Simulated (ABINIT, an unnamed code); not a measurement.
# NaCoO2 (R-3m): G0W0 with ABINIT, start to end

How does a plane-wave GW calculation on NaCoO2 (R-3m) run from the first input to the gap?

Main program and level: ABINIT 10.8.3; PBEsol and many-body steps on it, plane waves.

### Step 1. The structure

It takes space group R-3m (No. 166, trigonal). Conventional cell: a = 2.881 Å, b = 2.881 Å, c = 15.440 Å, α = 90.00°, β = 90.00°, γ = 120.00°. Nearest to Na lie 6 O at 2.30 Å. Nearest to Co lie 6 O at 1.93 Å. Nearest to O lie 3 Co at 1.93 Å and 3 Na at 2.30 Å. Farther neighbours and most contacts between anions are not listed.

The cell and positions are those that the Materials Project relaxed with its own functionals (PBE, PBE+U or r2SCAN), kept fixed.

### Step 2. Ground state

This step: ABINIT 10.8.3; DFT, PBEsol, plane waves, norm-conserving pseudopotentials.

The ground-state density comes first.

run.abi

```
acell 3*1.0 Angstrom
rprim 
  1.440684582185 0.831779631315 5.146655142004
  -1.440684582185 0.831779631315 5.146655142004
  0.000000000000 -1.663559262711 5.146655141991
ntypat 3
znucl 11 27 8
natom 4
typat 1 2 3 3
xred 
  0.000000000000 0.000000000000 0.000000000000
  0.500000000000 0.500000000000 0.500000000000
  0.230592940000 0.230592940000 0.230592940000
  0.769407060000 0.769407060000 0.769407060000
pp_dirpath "pseudos"
pseudos "Na.upf, Co.upf, O.upf"
ecut 42
ngkpt 8 8 8
nshiftk 1
shiftk 0 0 0
kptopt 1
chksymbreak 0
nband 25
occopt 1
tolvrs 1e-10
nstep 60
prtwf 0
optforces 0
optstress 0
indata_prefix "in"
outdata_prefix "out"
tmpdata_prefix "tmp"
```

Run with:

```sh
OMP_NUM_THREADS=1 mpirun -n 4 abinit run.abi > log
```

Numbers of over 12 decimals in the logs are rounded to 6 here.

Log:

```text
.Version 10.8.3 of ABINIT. v10.8.2 released Aug 2026.

 Symmetries : space group R-3 m (#166); Bravais hR (rhombohedral)
================================================================================
 Values of the parameters that define the memory need of the present run
     intxc =       0    ionmov =       0      iscf =       7    lmnmax =       6
     lnmax =       6     mgfft =      60  mpssoang =       3    mqgrid =    3001
     natom =       4  nloc_mem =       1    nspden =       1   nspinor =       1
    nsppol =       1      nsym =      12    n1xccc =    2501    ntypat =       3
    occopt =       1   xclevel =       2
-    mband =          25        mffmem =           1         mkmem =          17
       mpw =        3260          nfft =      216000          nkpt =          65
================================================================================
  Rough estimation (10% accuracy) of disk space for files :
================================================================================

--------------------------------------------------------------------------------
------------- Echo of variables that govern the present computation ------------
--------------------------------------------------------------------------------
 -outvars: echo values of preprocessed input variables --------
            acell      1.8897261259E+00  1.8897261259E+00  1.8897261259E+00 Bohr

      chksymbreak           0
             ecut      4.20000000E+01 Hartree
-          fftalg         312

              ixc     -116133
              kpt      0.00000000E+00  0.00000000E+00  0.00000000E+00
                       1.25000000E-01  0.00000000E+00  0.00000000E+00
                       2.50000000E-01  0.00000000E+00  0.00000000E+00
                       3.75000000E-01  0.00000000E+00  0.00000000E+00
                       5.00000000E-01  0.00000000E+00  0.00000000E+00
                       1.25000000E-01  1.25000000E-01  0.00000000E+00
                       2.50000000E-01  1.25000000E-01  0.00000000E+00
                       3.75000000E-01  1.25000000E-01  0.00000000E+00
                       5.00000000E-01  1.25000000E-01  0.00000000E+00
   [... 39 further rows ...]
                       5.00000000E-01  2.50000000E-01  2.50000000E-01
                      -3.75000000E-01  2.50000000E-01  2.50000000E-01
                       outvar_i_n : Printing only first  50 k-points.
         kptrlatt        8    0    0      0    8    0      0    0    8
          kptrlen      4.35599887E+01
P           mkmem          17
            natom           4
            nband          25
            ngfft          60      60      60
             nkpt          65
            nstep          60
             nsym          12
           ntypat           3
              occ      2.000000  2.000000  2.000000  2.000000  2.000000  2.000000
                       2.000000  2.000000  2.000000  2.000000  2.000000  2.000000
                       2.000000  2.000000  2.000000  2.000000  2.000000  2.000000
                       2.000000  0.000000  0.000000  0.000000  0.000000  0.000000
                       0.000000
        optforces           0
        optstress           0
            prtwf           0
            rprim      1.4406845822E+00  8.3177963131E-01  5.1466551420E+00
[...]
spgroup         166

           tolvrs      1.00000000E-10

             xred      0.0000000000E+00  0.0000000000E+00  0.0000000000E+00
[...]
znucl       11.00000   27.00000    8.00000

================================================================================

 chkinp: Checking input parameters for consistency.

================================================================================
== DATASET  1 ==================================================================
-   mpi_nproc: 4, omp_nthreads: 1 (-1 if OMP is not activated)

--- !DatasetInfo
iteration_state: {dtset: 1, }
dimensions: {natom: 4, nkpt: 65, mband: 25, nsppol: 1, nspinor: 1, nspden: 1, mpw: 3260, }
cutoff_energies: {ecut:  42.0, pawecutdg:  -1.0, }
electrons: {nelect:   3.80000000E+01, charge:   0.00000000E+00, occopt:   1.00000000E+00, tsmear:   1.00000000E-02, }

 Real(R)+Recip(G) space primitive vectors, cartesian coordinates (Bohr,Bohr^-1):
 R(1)=  2.7224993  1.5718357  9.7257687  G(1)=  0.1836548  0.1060331  0.0342732
 R(2)= -2.7224993  1.5718357  9.7257687  G(2)= -0.1836548  0.1060331  0.0342732
 R(3)=  0.0000000 -3.1436714  9.7257687  G(3)=  0.0000000 -0.2120663  0.0342732
 Unit cell volume ucvol=  2.4971815E+02 bohr^3
 Angles (23,13,12)=  3.08952845E+01  3.08952845E+01  3.08952845E+01 degrees

 getcut: wavevector=  0.0000  0.0000  0.0000  ngfft=  60  60  60
         ecut(hartree)=     42.000   => boxcut(ratio)=   2.01253

--- Pseudopotential description ------------------------------------------------
- Na Generated using ONCVPSP code by D. R. Hamann
- 11.00000   9.00000  180301                  znucl, zion, pspdat
12 -116133 1 -1 2016                          pspcod,pspxc,lmax,lloc,mmax
     nproj     2     2     0
  pspatm : epsatm=    9.32918808
         --- l  ekb(1:nproj) -->
[...]
pspatm: atomic psp has been read  and splines computed

- Co Generated using ONCVPSP code by D. R. Hamann
- 27.00000  17.00000  180301                  znucl, zion, pspdat
12 -116133 2 -1 1388                          pspcod,pspxc,lmax,lloc,mmax
     nproj     2     2     2
  pspatm : epsatm=   18.79313339
         --- l  ekb(1:nproj) -->
[...]
pspatm: atomic psp has been read  and splines computed

- O Generated using ONCVPSP code by D. R. Hamann
-  8.00000   6.00000  180301                  znucl, zion, pspdat
12 -116133 2 -1 936                           pspcod,pspxc,lmax,lloc,mmax
     nproj     2     2     1
  pspatm : epsatm=    6.22910120
         --- l  ekb(1:nproj) -->
[...]
2   -1.335834
 pspatm: atomic psp has been read  and splines computed

   1.54205991E+03                                ecore*ucvol(ha*bohr**3)
--------------------------------------------------------------------------------

_setup2: Arith. and geom. avg. npw (full set) are    3246.619    3246.600

================================================================================

--- !BeginCycle
iteration_state: {dtset: 1, }
solver: {iscf: 7, nstep: 60, nline: 4, wfoptalg: 0, }
tolerances: {tolvrs: 1.00E-10, }

     iter   Etot(hartree)      deltaE(h)  residm     vres2
 ETOT  1  -230.88798539683    -2.309E+02 3.726E-01 3.517E+03
 ETOT  2  -227.86372892368     3.024E+00 2.847E-02 5.863E+04
 ETOT  3  -231.44750910998    -3.584E+00 2.143E-02 2.422E+02
 ETOT  4  -231.45718250890    -9.673E-03 3.191E-02 2.051E+02
 ETOT  5  -231.46335062044    -6.168E-03 4.303E-03 4.730E+00
 ETOT  6  -231.46361410128    -2.635E-04 2.501E-03 1.811E-01
 ETOT  7  -231.46361131990     2.781E-06 1.970E-03 8.751E-02
 ETOT  8  -231.46362918882    -1.787E-05 1.573E-03 8.756E-03
 ETOT  9  -231.46362962308    -4.343E-07 1.354E-03 1.526E-04
 ETOT 10  -231.46362963152    -8.444E-09 1.619E-03 1.030E-05
 ETOT 11  -231.46362963211    -5.882E-10 5.569E-04 2.771E-07
 ETOT 12  -231.46362963213    -1.609E-11 5.145E-04 4.485E-08
 ETOT 13  -231.46362963212     1.990E-12 2.547E-04 2.920E-09
 ETOT 14  -231.46362963213    -5.002E-12 2.504E-04 4.059E-11

 At SCF step   14       vres2   =  4.06E-11 < tolvrs=  1.00E-10 =>converged.

--- !ResultsGS
iteration_state: {dtset: 1, }
comment   : Summary of ground state results
lattice_vectors:
- [  2.7224993,   1.5718357,   9.7257687, ]
- [ -2.7224993,   1.5718357,   9.7257687, ]
- [  0.0000000,  -3.1436714,   9.7257687, ]
lattice_lengths: [  10.22122,   10.22122,   10.22122, ]
lattice_angles: [ 30.895,  30.895,  30.895, ] # degrees, (23, 13, 12)
lattice_volume:   2.4971815E+02
convergence: {deltae: -5.002E-12, res2:  4.059E-11, residm:  2.504E-04, diffor:  0.000E+00, }
etotal    :  -2.31463630E+02
entropy   :   0.00000000E+00
fermie    :   2.48434132E-01
cartesian_stress_tensor: null
pressure_GPa: null
xred      :
- [  0.0000E+00,   0.0000E+00,   0.0000E+00, Na]
- [  5.0000E-01,   5.0000E-01,   5.0000E-01, Co]
- [  2.3059E-01,   2.3059E-01,   2.3059E-01,  O]
- [  7.6941E-01,   7.6941E-01,   7.6941E-01,  O]
cartesian_forces: null
force_length_stats: {min: null, max: null, mean: null, }

 Integrated electronic density in atomic spheres:
 ------------------------------------------------
 Atom  Sphere_radius  Integrated_density
[...]
4        2.00000          6.23128427
================================================================================

 ----iterations are completed or convergence reached----

 Mean square residual over all n,k,spin=   43.900E-08; max=  25.036E-05
 reduced coordinates (array xred) for    4 atoms
       0.000000000000      0.000000000000      0.000000000000
       0.500000000000      0.500000000000      0.500000000000
       0.230592940000      0.230592940000      0.230592940000
       0.769407060000      0.769407060000      0.769407060000
 rms dE/dt=  0.0000E+00; max dE/dt=  0.0000E+00; dE/dt below (all hartree)
    1       0.000000000000      0.000000000000      0.000000000000
    2       0.000000000000      0.000000000000      0.000000000000
    3       0.000000000000      0.000000000000      0.000000000000
    4       0.000000000000      0.000000000000      0.000000000000

 cartesian coordinates (angstrom) at end:
    1      0.000000     0.000000     0.000000
    2     -0.000000    -4.05e-11     7.719983
    3     -0.000000    -1.868e-11     3.560347
    4      0.000000    -6.232e-11    11.879618
 length scales=  1.889726125908  1.889726125908  1.889726125908 bohr
              =  1.000000000000  1.000000000000  1.000000000000 angstroms
 prteigrs : about to open file out_EIG
 Fermi (or HOMO) energy (hartree) =   0.24843   Average Vxc (hartree)=  -0.44621
 Eigenvalues (hartree) for nkpt=  65  k points:
 kpt#   1, nband= 25, wtk=  0.00195, kpt=  0.0000  0.0000  0.0000 (reduced coord)
  -3.23777   -1.89382   -1.89382   -1.89034   -1.62661   -0.60586   -0.59766   -0.59766
  -0.48797   -0.41578   -0.00593    0.04806    0.04806    0.15266    0.16235    0.16235
   0.20534    0.20534    0.24111    0.31624    0.31624    0.38700    0.53731    0.61455
   0.87919
 prteigrs : prtvol=0 or 1, do not print more k-points.

--- !EnergyTerms
iteration_state     : {dtset: 1, }
comment             : Components of total free energy in Hartree
kinetic             :  1.17608001757406E+02
hartree             :  7.42044392558951E+01
xc                  : -4.28557003701401E+01
Ewald energy        : -1.35462547865735E+02
psp_core            :  6.17520152246808E+00
local_psp           : -2.12204631433492E+02
non_local_psp       : -3.89283924985319E+01
total_energy        : -2.31463629632130E+02
total_energy_eV     : -6.29844622781657E+03
band_energy         : -2.42384084494657E+01

== END DATASET(S) ==============================================================
================================================================================

 -outvars: echo values of variables after computation  --------
           etotal     -2.3146362963E+02
            nband          25
             nkpt          65
          spgroup         166
 [... the other variables as echoed above ...]

 Calculation completed.
```

Wall time 2.5 min (4 MPI ranks of Arm Neoverse V1, shared host); peak memory 0.59 GiB; 9.9 min of CPU time.

Numbers from this step:

```yaml
total_energy: -6298.4462 eV
gap: 0.7676 eV
k_of_the_valence_top: 0.5, 0.375, 0.375
k_of_the_conduction_bottom: 0.5, 0.25, 0.25
least_direct_gap: 0.7864 eV
```

The gap is indirect, with the least direct gap 0.019 eV higher.

(Part 1 of 3 ends here.)

[Paths, hosts, dates, memory and timing lines, banners, echoed tables and standing remarks are left out of the program output.]

[Logs are printed without paths, hosts, clocks, repeated set-up lines and the standing remarks that a program may print on its own settings, such as how far it seeks lower states.]

[Runs of the session that timed out or met a known fault of the program may be left out.]

[Hosts, paths, dates, database ids (printed as entryN), source tags and the programs' standing remarks are cut or masked in the printed files.]

[G0W0 gaps are taken among the corrected bands and points alone; a level outside them can change the order at an edge.]

[Where the unnamed code stands beside ABINIT at settings called matched, ABINIT's density can come from a denser mesh and the files from another edition; pairs whose starting gaps differed by over 0.03 eV were left out, so agreement reads better than it is.]
